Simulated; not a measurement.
# V_H (0) in a 64-atom cell of AlH3 (R-3c)

One charge state (0) of a vacancy in AlH3 (R-3c), run in a cell of 64 host atoms with 1 H taken out.

Method: plane-wave PAW DFT, r2SCAN; relaxation and single points of a defect supercell.

**1. Set-up**

The cell holds 63 atoms: 16 Al and 47 H. Cell: a = 9.364 Å, b = 9.364 Å, c = 9.364 Å, α = 56.5°, β = 56.5°, γ = 56.5°. It derives from AlH3 (space group R-3c). Nearest the centre at fractional (0.375, 0.561, 0.689): Al57 at 1.71 Å, Al25 at 1.71 Å, H28 at 2.41 Å, H23 at 2.41 Å, H30 at 2.41 Å, H13 at 2.41 Å, H55 at 2.42 Å, H27 at 2.42 Å.

The host's dielectric constants go in as inputs: (4.62, 4.62, 4.82) for the electrons alone, (11.29, 11.29, 13.67) with the ions, computed on the host (DFPT, PBEsol).

The cell's shortest repeat is 8.9 Å.

The run is spin-polarised, with the moment locked to 1 μB.

**2. Relaxation, r2SCAN**

Each atom starts 0.05 Å or so off its site in a random direction: a symmetric start keeps its symmetry, and would miss off-centre moves and Jahn–Teller distortions. Forces are taken at the zone centre alone. The electron count is odd, so at least one spin is unpaired; this run locks the moment at 1 μB.

q0_M1.relax/input.yaml reads:

```yaml
crystal:
  lattice:
    - [4.43282731, 2.55929407, 7.84086129]
    - [-4.43282731, 2.55929407, 7.84086129]
    - [0.0, -5.11858805, 7.84086132]
  atoms:
    - { symbol: Al, position: [0.25, 0.25, 0.25] }
    - { symbol: Al, position: [0.0, 0.0, 0.0] }
    - { symbol: H, position: [0.18866411, 0.375, 0.06133589] }
    - { symbol: H, position: [0.375, 0.06133589, 0.18866411] }
    - { symbol: H, position: [0.43866411, 0.31133589, 0.125] }
    - { symbol: H, position: [0.125, 0.43866411, 0.31133589] }
    - { symbol: H, position: [0.31133589, 0.125, 0.43866411] }
    - { symbol: H, position: [0.06133589, 0.18866411, 0.375] }
    - { symbol: Al, position: [0.25, 0.25, 0.75] }
    - { symbol: Al, position: [0.0, 0.0, 0.5] }
    - { symbol: H, position: [0.18866411, 0.375, 0.56133589] }
    - { symbol: H, position: [0.375, 0.06133589, 0.68866411] }
    - { symbol: H, position: [0.43866411, 0.31133589, 0.625] }
    - { symbol: H, position: [0.125, 0.43866411, 0.81133589] }
    - { symbol: H, position: [0.31133589, 0.125, 0.93866411] }
    - { symbol: H, position: [0.06133589, 0.18866411, 0.875] }
    - { symbol: Al, position: [0.25, 0.75, 0.25] }
    - { symbol: Al, position: [0.0, 0.5, 0.0] }
    - { symbol: H, position: [0.18866411, 0.875, 0.06133589] }
    - { symbol: H, position: [0.375, 0.56133589, 0.18866411] }
    - { symbol: H, position: [0.43866411, 0.81133589, 0.125] }
    - { symbol: H, position: [0.125, 0.93866411, 0.31133589] }
    - { symbol: H, position: [0.31133589, 0.625, 0.43866411] }
    - { symbol: H, position: [0.06133589, 0.68866411, 0.375] }
    - { symbol: Al, position: [0.25, 0.75, 0.75] }
    - { symbol: Al, position: [0.0, 0.5, 0.5] }
    - { symbol: H, position: [0.18866411, 0.875, 0.56133589] }
    - { symbol: H, position: [0.43866411, 0.81133589, 0.625] }
    - { symbol: H, position: [0.125, 0.93866411, 0.81133589] }
    - { symbol: H, position: [0.31133589, 0.625, 0.93866411] }
    - { symbol: H, position: [0.06133589, 0.68866411, 0.875] }
    - { symbol: Al, position: [0.75, 0.25, 0.25] }
    - { symbol: Al, position: [0.5, 0.0, 0.0] }
    - { symbol: H, position: [0.68866411, 0.375, 0.06133589] }
    - { symbol: H, position: [0.875, 0.06133589, 0.18866411] }
    - { symbol: H, position: [0.93866411, 0.31133589, 0.125] }
    - { symbol: H, position: [0.625, 0.43866411, 0.31133589] }
    - { symbol: H, position: [0.81133589, 0.125, 0.43866411] }
    - { symbol: H, position: [0.56133589, 0.18866411, 0.375] }
    - { symbol: Al, position: [0.75, 0.25, 0.75] }
    - { symbol: Al, position: [0.5, 0.0, 0.5] }
    - { symbol: H, position: [0.68866411, 0.375, 0.56133589] }
    - { symbol: H, position: [0.875, 0.06133589, 0.68866411] }
    - { symbol: H, position: [0.93866411, 0.31133589, 0.625] }
    - { symbol: H, position: [0.625, 0.43866411, 0.81133589] }
    - { symbol: H, position: [0.81133589, 0.125, 0.93866411] }
    - { symbol: H, position: [0.56133589, 0.18866411, 0.875] }
    - { symbol: Al, position: [0.75, 0.75, 0.25] }
    - { symbol: Al, position: [0.5, 0.5, 0.0] }
    - { symbol: H, position: [0.68866411, 0.875, 0.06133589] }
    - { symbol: H, position: [0.875, 0.56133589, 0.18866411] }
    - { symbol: H, position: [0.93866411, 0.81133589, 0.125] }
    - { symbol: H, position: [0.625, 0.93866411, 0.31133589] }
    - { symbol: H, position: [0.81133589, 0.625, 0.43866411] }
    - { symbol: H, position: [0.56133589, 0.68866411, 0.375] }
    - { symbol: Al, position: [0.75, 0.75, 0.75] }
    - { symbol: Al, position: [0.5, 0.5, 0.5] }
    - { symbol: H, position: [0.68866411, 0.875, 0.56133589] }
    - { symbol: H, position: [0.875, 0.56133589, 0.68866411] }
    - { symbol: H, position: [0.93866411, 0.81133589, 0.625] }
    - { symbol: H, position: [0.625, 0.93866411, 0.81133589] }
    - { symbol: H, position: [0.81133589, 0.625, 0.93866411] }
    - { symbol: H, position: [0.56133589, 0.68866411, 0.875] }
  host:
    repeats: [2, 2, 2]
    atoms:
      - { symbol: Al, position: [0.5, 0.5, 0.5] }
      - { symbol: Al, position: [0.0, 0.0, 0.0] }
      # ... 6 more atoms of the perfect host
basis:
  ecutwfc: 500
  xc_grid: 2
hamiltonian:
  xc: r2scan
kpoints:
  mp_grid: { grid: [1, 1, 1] }
magnetization:
  spin_polarized: true
  initial_magnetization: 1
  spin_locking: { lock_magnetization: hard }
scf:
  occupations: { method: fixed }
  max_iter: 80
output:
  forces: true
  charged_corrections:
    epsilon: [4.62, 4.62, 4.82]
    static_epsilon: [11.29, 11.29, 13.67]
    defect_position: [0.375, 0.55869, 0.69131]
relax:
  f_tol: 0.03
  max_steps: 80
  random_displacement: { amplitude: 0.05, seed: 4257 }
checkpoint:
  write: "../q0_M1.relax.run"
  compress: false
  write_wavefunctions: true
  write_every: 100000
```

Started as:

```console
> dft run input.yaml --threads 2 --pin off --max-ram 3768MiB --backend cpu --events-out ev --progress --plain --runs-dir out
```

Numbers of over 12 decimals in the logs are rounded to 6 here.

The program printed:

```text
[... repeated set-up lines and file paths are left out, and long positions are rounded to six places ...]
Warning: This run holds its total moment fixed (magnetization.spin_locking.lock_magnetization: hard) and mixes its density by anderson or broyden (scf.mixing.algorithm, typed or taken by auto). [...]
Engine: dft, aarch64-unknown-linux-gnu
Pseudopotentials: kind: paw
Pseudopotential: Al, paw, valence charge 3, recommended cutoff 500 eV (meta_gga), Al.paw
Pseudopotential: H, paw, valence charge 1, recommended cutoff 500 eV (meta_gga), H.paw
Functional definition: r2SCAN
  parameter k0 = 0.174
  parameter k1 = 0.065
  parameter a1 = 4.9479
  exchange = r2scan_x(k0 = k0, k1 = k1, a1 = a1)
  correlation = r2scan_c
Crystal: 63 atoms, lattice volume = 533.723 Å³
Basis set: ecut = 500 eV, 13541 PW (Γ), exchange–correlation on 144×144×144 points (8 copies of the dense FFT grid, shifted against one another)
Bands: 111, of which v1, the nominal top of the filled ones, is band 48 counted from 1 (47 counted from 0)
Symmetry: 1 space group operations
k-points: 1
Non-local potential: Al, projectors of the file, l = 0: 2, l = 1: 2, l = 2: 1
Non-local potential: H, projectors of the file, l = 0: 2, l = 1: 1
PAW form: soft (Blöchl's): semilocal exchange-correlation on the pseudo side does not see the compensation charge
PAW frozen core: Al, regenerated for the run's functional (the file was generated under x = pbe(κ = 0.804, μ = 0.219515), c = pbe(β = 0.066725))
PAW one-centre angular grid: Al, 302 points (default); XC on 160 Gauss nodes
PAW one-centre angular grid: H, 302 points (default); XC on 160 Gauss nodes
Initial density: superposition of atomic densities (chi_scale 0.1, normalization cell, long waves kept (reshape's long-wave potential 0.02 eV rms))
Starting moments: Σ|m| = 1 μB on 63 of 63 sites
Initial wavefunctions: pseudopotential atomic-orbital guess
Functional: x = r2scan, c = r2scan; τ floored in thin density (d = 2e-4 eV/Å³)
SCF iter   1: F=—  HF=-9401.223932 eV  |F-HF|=—  |Δ(HF+E_count)|=         —  Δρ=4.64e-2 (↑4.47e-2 ↓4.64e-2)  dr2=3.59e1  dr2_τ=9.07e-2  dr2_m=8.04e-3  M=1.000 μB ∫|m|=1.007 μB  β_m=1.20  ethr=3.10e-3  ⟨swp⟩=5.0  Hψ=761  notcnv=0  defer=111
preconditioner: auto → Resta (q_TF=auto, 2.046 Å⁻¹)  ε∞=2.5  [insulator: Δε(μ)=0.417 eV  Ē_g=12.847 eV  n_scr=70 (ndim 8)  ℏωp=15.7 eV  f_vac=0.000  ε∞_Penn≈2.5]
spin=Collinear: Resta preconditioning applied to the charge; magnetization (m = ρ↑ − ρ↓) channel mixes plain (no charge-response kernel on spin).
SCF iter   2: F=—  HF=-9398.216222 eV  |F-HF|=—  |Δ(HF+E_count)|=    3.01e0  Δρ=3.27e-2 (↑3.27e-2 ↓3.25e-2)  dr2=1.74e1  dr2_τ=8.60e-2  dr2_m=4.78e-2  M=1.000 μB ∫|m|=1.108 μB  β_m=1.20  ethr=3.10e-3  ⟨swp⟩=2.5  Hψ=294  notcnv=0  defer=118  κ⁻¹=1.0e0(r=1)
SCF iter   3: F=—  HF=-9396.129152 eV  |F-HF|=—  |Δ(HF+E_count)|=    2.09e0  Δρ=1.14e-2 (↑1.11e-2 ↓1.14e-2)  dr2=2.14e0  dr2_τ=1.07e0  dr2_m=6.18e-2  M=1.000 μB ∫|m|=1.334 μB  β_m=1.20  ethr=3.10e-3  ⟨swp⟩=3.0  Hψ=354  notcnv=0  defer=112  κ⁻¹=1.4e-1(r=2)
SCF iter   4: F=—  HF=-9396.652061 eV  |F-HF|=—  |Δ(HF+E_count)|=   5.23e-1  Δρ=3.14e-3 (↑2.92e-3 ↓3.14e-3)  dr2=1.71e-1  dr2_τ=1.93e-2  dr2_m=2.63e-3  M=1.000 μB ∫|m|=1.129 μB  β_m=1.20  ethr=2.26e-3  ⟨swp⟩=3.0  Hψ=274  notcnv=0  defer=114  κ⁻¹=5.9e-2(r=3)
SCF iter   5: F=—  HF=-9396.773589 eV  |F-HF|=—  |Δ(HF+E_count)|=   1.22e-1  Δρ=2.11e-3 (↑2.11e-3 ↓2.07e-3)  dr2=7.14e-2  dr2_τ=1.43e-3  dr2_m=1.04e-4  M=1.000 μB ∫|m|=1.087 μB  β_m=1.20  ethr=1.80e-4  ⟨swp⟩=3.0  Hψ=200  notcnv=0  defer=123  κ⁻¹=1.6e-3(r=4)
SCF iter   6: F=—  HF=-9396.800932 eV  |F-HF|=—  |Δ(HF+E_count)|=   2.73e-2  Δρ=8.68e-4 (↑8.52e-4 ↓8.68e-4)  dr2=8.86e-3  dr2_τ=1.71e-4  dr2_m=4.96e-4  M=1.000 μB ∫|m|=1.090 μB  β_m=1.20  ethr=7.51e-5  ⟨swp⟩=3.0  Hψ=253  notcnv=0  defer=123  κ⁻¹=5.4e-4(r=5)
SCF iter   7: F=—  HF=-9396.808753 eV  |F-HF|=—  |Δ(HF+E_count)|=   7.82e-3  Δρ=3.10e-4 (↑3.10e-4 ↓3.09e-4)  dr2=2.24e-3  dr2_τ=1.70e-5  dr2_m=3.03e-5  M=1.000 μB ∫|m|=1.090 μB  β_m=1.20  ethr=9.33e-6  ⟨swp⟩=2.5  Hψ=244  notcnv=0  defer=123  κ⁻¹=7.6e-5(r=6)
SCF iter   8: F=—  HF=-9396.808863 eV  |F-HF|=—  |Δ(HF+E_count)|=   1.10e-4  Δρ=2.04e-4 (↑1.99e-4 ↓2.04e-4)  dr2=8.63e-4  dr2_τ=8.47e-6  dr2_m=2.43e-6  M=1.000 μB ∫|m|=1.089 μB  β_m=1.20  ethr=2.36e-6  ⟨swp⟩=2.0  Hψ=187  notcnv=0  defer=123  κ⁻¹=2.6e-5(r=7)
SCF iter   9: F=—  HF=-9396.809149 eV  |F-HF|=—  |Δ(HF+E_count)|=   2.86e-4  Δρ=5.71e-5 (↑5.71e-5 ↓5.52e-5)  dr2=4.91e-5  dr2_τ=4.11e-7  dr2_m=5.05e-6  M=1.000 μB ∫|m|=1.089 μB  β_m=1.20  ethr=9.08e-7  ⟨swp⟩=2.0  Hψ=179  notcnv=0  defer=123  κ⁻¹=3.3e-6(r=8)
SCF iter  10: F=—  HF=-9396.809191 eV  |F-HF|=—  |Δ(HF+E_count)|=   4.28e-5  Δρ=3.07e-5 (↑2.77e-5 ↓3.07e-5)  dr2=1.76e-5  dr2_τ=1.18e-7  dr2_m=3.15e-7  M=1.000 μB ∫|m|=1.089 μB  β_m=1.20  ethr=2.37e-8  ⟨swp⟩=5.0  Hψ=497  notcnv=0  κ⁻¹=8.2e-7(r=8)
SCF iter  11: F=—  HF=-9396.809198 eV  |F-HF|=—  |Δ(HF+E_count)|=   6.30e-6  Δρ=1.84e-5 (↑1.84e-5 ↓1.47e-5)  dr2=5.10e-6  dr2_τ=3.90e-8  dr2_m=1.42e-7  M=1.000 μB ∫|m|=1.089 μB  β_m=1.20  ethr=1.86e-8  ⟨swp⟩=3.5  Hψ=421  notcnv=0  κ⁻¹=2.1e-6(r=8)
SCF iter  12: F=-9396.809199 eV  HF=-9396.809199 eV  |F-HF|=3.19e-8  |Δ(HF+E_count)|=   1.03e-6  Δρ=6.45e-6 (↑5.61e-6 ↓6.45e-6)  dr2=5.25e-7  dr2_τ=5.86e-9  dr2_m=2.56e-8  M=1.000 μB ∫|m|=1.089 μB  ethr=5.37e-9  ⟨swp⟩=3.0  Hψ=385  notcnv=0
SCF 1 converged in 12 iterations: F = -9396.809199 eV  dr2 = 5.25e-7
  greatest PAW one-centre occupation: 0.401 electrons in one spin orbital (limit 2), on the Al atom at site 24 (counted from 0), in its partial waves of l = 0
relax step   1: F+E_penalty+E_count = -9396.80919879 eV  Δ(F+E_penalty+E_count) = +0.000e0 eV  max|allowed force component| = 9.623e-1 eV/Å  Δτ_max = 0.0000 Å  (12 SCF iters, dr2 threshold 2.25e-5 eV, accepted)
[... the SCF cycles and remarks between the steps are left out from here to the last step ...]
relax step   2: F+E_penalty+E_count = -9397.37154447 eV  Δ(F+E_penalty+E_count) = -5.623e-1 eV  max|allowed force component| = 2.489e-1 eV/Å  Δτ_max = 0.1410 Å  (8 SCF iters, dr2 threshold 5.79e-5 eV, accepted)
relax step   3: F+E_penalty+E_count = -9397.46599009 eV  Δ(F+E_penalty+E_count) = -9.445e-2 eV  max|allowed force component| = 4.664e-2 eV/Å  Δτ_max = 0.0873 Å  (8 SCF iters, dr2 threshold 3.87e-6 eV, accepted)
SCF iter   1: F=—  HF=-9397.468728 eV  |F-HF|=—  |Δ(HF+E_count)|=         —  Δρ=4.47e-4 (↑4.39e-4 ↓4.47e-4)  dr2=3.02e-3  dr2_τ=3.81e-5  dr2_m=1.87e-6  M=1.000 μB ∫|m|=1.095 μB  β_m=1.20  ethr=2.82e-5  ⟨swp⟩=4.0  Hψ=407  notcnv=0  defer=121
SCF iter   2: F=—  HF=-9397.468337 eV  |F-HF|=—  |Δ(HF+E_count)|=   3.91e-4  Δρ=3.23e-4 (↑3.21e-4 ↓3.23e-4)  dr2=1.56e-3  dr2_τ=4.48e-6  dr2_m=1.05e-7  M=1.000 μB ∫|m|=1.095 μB  β_m=1.20  ethr=3.18e-6  ⟨swp⟩=2.0  Hψ=240  notcnv=0  defer=123  κ⁻¹=1.0e0(r=1)
SCF iter   3: F=—  HF=-9397.468170 eV  |F-HF|=—  |Δ(HF+E_count)|=   1.68e-4  Δρ=4.67e-5 (↑4.67e-5 ↓4.48e-5)  dr2=4.18e-5  dr2_τ=9.65e-8  dr2_m=2.34e-7  M=1.000 μB ∫|m|=1.095 μB  β_m=1.20  ethr=1.64e-6  ⟨swp⟩=2.5  Hψ=202  notcnv=0  defer=112  κ⁻¹=1.7e-2(r=2)
SCF iter   4: F=—  HF=-9397.468266 eV  |F-HF|=—  |Δ(HF+E_count)|=   9.63e-5  Δρ=2.07e-5 (↑2.07e-5 ↓2.05e-5)  dr2=1.22e-5  dr2_τ=1.87e-8  dr2_m=1.16e-8  M=1.000 μB ∫|m|=1.095 μB  β_m=1.20  ethr=4.40e-8  ⟨swp⟩=3.0  Hψ=196  notcnv=0  defer=112  κ⁻¹=2.7e-3(r=3)
SCF iter   5: F=—  HF=-9397.468265 eV  |F-HF|=—  |Δ(HF+E_count)|=   6.33e-7  Δρ=7.06e-6 (↑7.06e-6 ↓6.43e-6)  dr2=4.36e-7  dr2_τ=6.72e-9  dr2_m=2.16e-8  M=1.000 μB ∫|m|=1.095 μB  β_m=1.20  ethr=1.29e-8  ⟨swp⟩=2.0  Hψ=175  notcnv=0  defer=112  κ⁻¹=1.8e-4(r=4)
SCF iter   6: F=—  HF=-9397.468266 eV  |F-HF|=—  |Δ(HF+E_count)|=   4.09e-7  Δρ=3.27e-6 (↑3.24e-6 ↓3.27e-6)  dr2=1.47e-7  dr2_τ=1.52e-9  dr2_m=1.35e-9  M=1.000 μB ∫|m|=1.095 μB  β_m=1.20  ethr=1.05e-10  ⟨swp⟩=4.0  Hψ=502  notcnv=0  κ⁻¹=4.0e-5(r=5)
SCF iter   7: F=—  HF=-9397.468266 eV  |F-HF|=—  |Δ(HF+E_count)|=   1.33e-7  Δρ=1.57e-6 (↑1.57e-6 ↓1.57e-6)  dr2=3.15e-8  dr2_τ=3.30e-10  dr2_m=1.06e-9  M=1.000 μB ∫|m|=1.095 μB  β_m=1.20  ethr=1.05e-10  ⟨swp⟩=3.0  Hψ=420  notcnv=0  κ⁻¹=1.3e-5(r=6)
SCF iter   8: F=-9397.468266 eV  HF=-9397.468266 eV  |F-HF|=1.22e-9  |Δ(HF+E_count)|=   5.06e-8  Δρ=4.33e-7 (↑4.12e-7 ↓4.33e-7)  dr2=2.07e-9  dr2_τ=2.10e-11  dr2_m=1.23e-10  M=1.000 μB ∫|m|=1.095 μB  ethr=3.31e-11  ⟨swp⟩=3.5  Hψ=421  notcnv=0
SCF 4 converged in 8 iterations: F = -9397.468266 eV  dr2 = 2.07e-9
relax step   4: F+E_penalty+E_count = -9397.46826579 eV  Δ(F+E_penalty+E_count) = -2.276e-3 eV  max|allowed force component| = 6.088e-3 eV/Å  Δτ_max = 0.0138 Å  (8 SCF iters, accepted)
NSCF: frozen V_eff on 1 k-points
the band table was solved once a step of the walk had ended and its energy, with any forces and stress, was formed, with the checks that follow a solve (1542 applications of the Hamiltonian). They found nothing against the state; [...]
iter 1 solved again at ethr=2.18e-12 eV; its pass at ethr=3.10e-3 eV (dr2=2.07e-9 eV) is discarded
SCF iter   1: F=—  HF=-9397.468266 eV  |F-HF|=—  |Δ(HF+E_count)|=         —  Δρ=4.33e-7 (↑4.12e-7 ↓4.33e-7)  dr2=2.08e-9  dr2_τ=2.10e-11  dr2_m=1.24e-10  M=1.000 μB ∫|m|=1.095 μB  β_m=1.20  ethr=2.18e-12  ⟨swp⟩=1.0  Hψ=620  notcnv=0
SCF iter   2: F=-9397.468266 eV  HF=-9397.468266 eV  |F-HF|=9.40e-10  |Δ(HF+E_count)|=  7.02e-10  Δρ=2.99e-7 (↑2.87e-7 ↓2.99e-7)  dr2=1.11e-9  dr2_τ=8.79e-12  dr2_m=8.40e-12  M=1.000 μB ∫|m|=1.095 μB  ethr=2.18e-12  ⟨swp⟩=2.0  Hψ=325  notcnv=0
SCF 5 converged in 2 iterations: F = -9397.468266 eV  dr2 = 1.11e-9
NSCF: frozen V_eff on 1 k-points
the band table was solved once a step of the walk had ended and its energy, with any forces and stress, was formed, with the checks that follow a solve (899 applications of the Hamiltonian). They found nothing against the state; [...]
SCF converged after 2 iterations
Stability not checked: this state was not tested for a lower state beside it, because the mixer in use, unlike msr1, does not test its closes by its own steps (another_mixer; see scf.mixing.algorithm and scf.lower_state_search)
Magnetization: 1.0000 μB (48.0000 up, 47.0000 down)
Absolute magnetization: 1.1045 μB (∫|ρ↑−ρ↓|, with the PAW one-centre terms)
Spin contamination: 0.0034 ħ² per cell (⟨S²⟩ above its minimum at these occupations)
Per-site moments (μB) at R_I (Å): [(9.033331789461935e-5, 0.709075), (0.000100365, 0.706472), (0.000735626, 0.709310), [... 60 left out ...]
Free energy (F): -9397.468266 eV
Harris-Foulkes:  -9397.468266 eV  (|F-HF|=9.40e-10)
Internal energy: -9397.468266 eV  (E = F + TS)
E sigma→0 (E₀):  -9397.468266 eV
Fermi energy:    2.932718 (↑ 2.932718, ↓ 0.787851) eV
--- Per-component energies (eV) ---
  E_band       = -219.584085
  E_kinetic    = 1065.417180
  E_local      = -734.259990  (includes V_loc(G=0)·N_el)
  E_nonlocal   = 212.434579
  E_hartree    = 194.751659
  E_xc         = -1030.818744
  E_vxc        = -1111.076742  (∫ρ·V_xc dr)
  E_paw        = -7594.221495  (= ΣΔE_a)
  E_vpaw       = -87.083941  (= ΣTr[D̂ρ^β])
  E_aug_tail   = -0.022609  (compensation charges beyond the density's cutoff)
  E_vtau       = 45.504107  (kinetic-family band-sum trace: ∫τ·v_τ [+ j·A + Jᵃ·Aᵃ] dr)
  E_ewald      = -1509.787118
  E_core_change = -0.961729  (= ΣΔE_core)
  E_smearing   = -0.000000  (= −TS)
  E_closure    = 0.000000  (closes the sum)
  Σ components = -9397.468266   (vs F -9397.468266, Δ=0.00e0)
--- Forces (eV/Å), atoms counted from 1 ---
  atom   1  Al     0.00137360     0.00608532    -0.00065053
  atom   2  Al     0.00165525    -0.00142506     0.00152161
  [... 10 atoms left out ...]
  atom  13  H     -0.00058801     0.00085250     0.00015952
  [... 9 atoms left out ...]
  atom  23  H      0.00156009    -0.00010895    -0.00065904
  [... 1 atom left out ...]
  atom  25  Al    -0.00042267     0.00007619     0.00160020
  [... 1 atom left out ...]
  atom  27  H     -0.00122992    -0.00083923    -0.00163242
  atom  28  H     -0.00066352    -0.00266346    -0.00099349
  [... 1 atom left out ...]
  atom  30  H      0.00029875     0.00023932    -0.00110354
  atom  31  H      0.00096970     0.00178004     0.00329182
  [... 10 atoms left out ...]
  atom  42  H      0.00266340    -0.00155121     0.00149206
  [... 12 atoms left out ...]
  atom  55  H      0.00089612     0.00098296    -0.00239818
  [... 1 atom left out ...]
  atom  57  Al    -0.00145972     0.00078561     0.00269912
  [... 6 atoms left out ...]
  max |Σ_I F_I| component: 1.29e-4 eV/Å
--- Band table (eV) ---
  k-point 0 ↑: bands = ["-8.0285", "-5.8663", "-5.8260", "-5.6089", [... 103 left out ...] "12.5788", "13.0096", "13.1170", "13.6298"]
  k-point 0 ↓: bands = ["-7.9937", "-5.8464", "-5.8017", "-5.5822", [... 103 left out ...] "12.6317", "13.1371", "13.1954", "13.6679"]
--- Relaxed structure (4 steps of the walk, 4 accepted, 0 SCFs on fresh bases) ---
  F+E_penalty+E_count = -9397.46826579 eV   max|allowed force component| = 6.088e-3 eV/Å
  atoms:
    - { symbol: Al, position: [0.249252, 0.250046, 0.250655] }
    - { symbol: Al, position: [0.000387, -0.001127, -0.000124] }
    [... 10 atoms left out ...]
    - { symbol: H, position: [0.436370, 0.313407, 0.633191] }
    [... 9 atoms left out ...]
    - { symbol: H, position: [0.301333, 0.629458, 0.445511] }
    [... 1 atom left out ...]
    - { symbol: Al, position: [0.253531, 0.748100, 0.744717] }
    [... 1 atom left out ...]
    - { symbol: H, position: [0.192444, 0.874586, 0.553928] }
    - { symbol: H, position: [0.446662, 0.805314, 0.621398] }
    [... 1 atom left out ...]
    - { symbol: H, position: [0.311617, 0.617724, 0.937386] }
    - { symbol: H, position: [0.061912, 0.688347, 0.870415] }
    [... 10 atoms left out ...]
    - { symbol: H, position: [0.685912, 0.380354, 0.562547] }
    [... 12 atoms left out ...]
    - { symbol: H, position: [0.555544, 0.696831, 0.376510] }
    [... 1 atom left out ...]
    - { symbol: Al, position: [0.494453, 0.506055, 0.502648] }
    [... 6 atoms left out ...]
```

Elapsed: 90 s, on 2 threads of Arm Neoverse V2, shared host; peak memory 1 GiB.

Step by step:

| step | energy less that of the first step (eV) | largest force component (eV/Å) |
| --- | --- | --- |
| 1 | 0.0000 | 0.9623 |
| 2 | -0.5623 | 0.2489 |
| 3 | -0.6568 | 0.0466 |
| 4 | -0.6591 | 0.0061 |

The atoms that moved most (Å, from the sites as typed, ahead of the random displacement, the mean shift of all atoms taken out):

| atom | dx | dy | dz | length |
| --- | --- | --- | --- | --- |
| H13 | -0.012 | -0.040 | 0.064 | 0.076 |
| H30 | 0.041 | -0.009 | -0.063 | 0.076 |
| H23 | -0.057 | -0.047 | 0.012 | 0.075 |
| H28 | 0.069 | 0.026 | -0.011 | 0.075 |
| H55 | -0.055 | 0.001 | 0.032 | 0.063 |
| H27 | 0.026 | 0.049 | -0.030 | 0.063 |
| H53 | -0.015 | 0.055 | 0.017 | 0.060 |
| H22 | -0.039 | 0.040 | -0.017 | 0.059 |

The largest force component ends at 0.0061 eV/Å, within the tolerance of 0.03 eV/Å. The energy fell by 0.66 eV, counted from the randomly displaced start.

Neighbours of the ideal centre at the end:

| atom | distance (Å) |
| --- | --- |
| Al57 | 1.661 |
| Al25 | 1.669 |
| H13 | 2.349 |
| H30 | 2.354 |
| H28 | 2.388 |
| H23 | 2.390 |
| H42 | 2.390 |
| H31 | 2.405 |
| H55 | 2.415 |
| H27 | 2.425 |

(Continued in part 2 of 2.)

[Logs are printed without paths, hosts, clocks, repeated set-up lines and the standing remarks that a program may print on its own settings, such as how far it seeks lower states.]

[Hosts, paths, dates, database ids (printed as entryN), source tags and the programs' standing remarks are cut or masked in the printed files.]

[A defect's name tells the site on which it was built; relaxed atoms can leave that site.]

[For some hosts the program warned that the k-mesh of the response run may be too coarse for force constants and the static dielectric constant; such warnings are not shown here.]
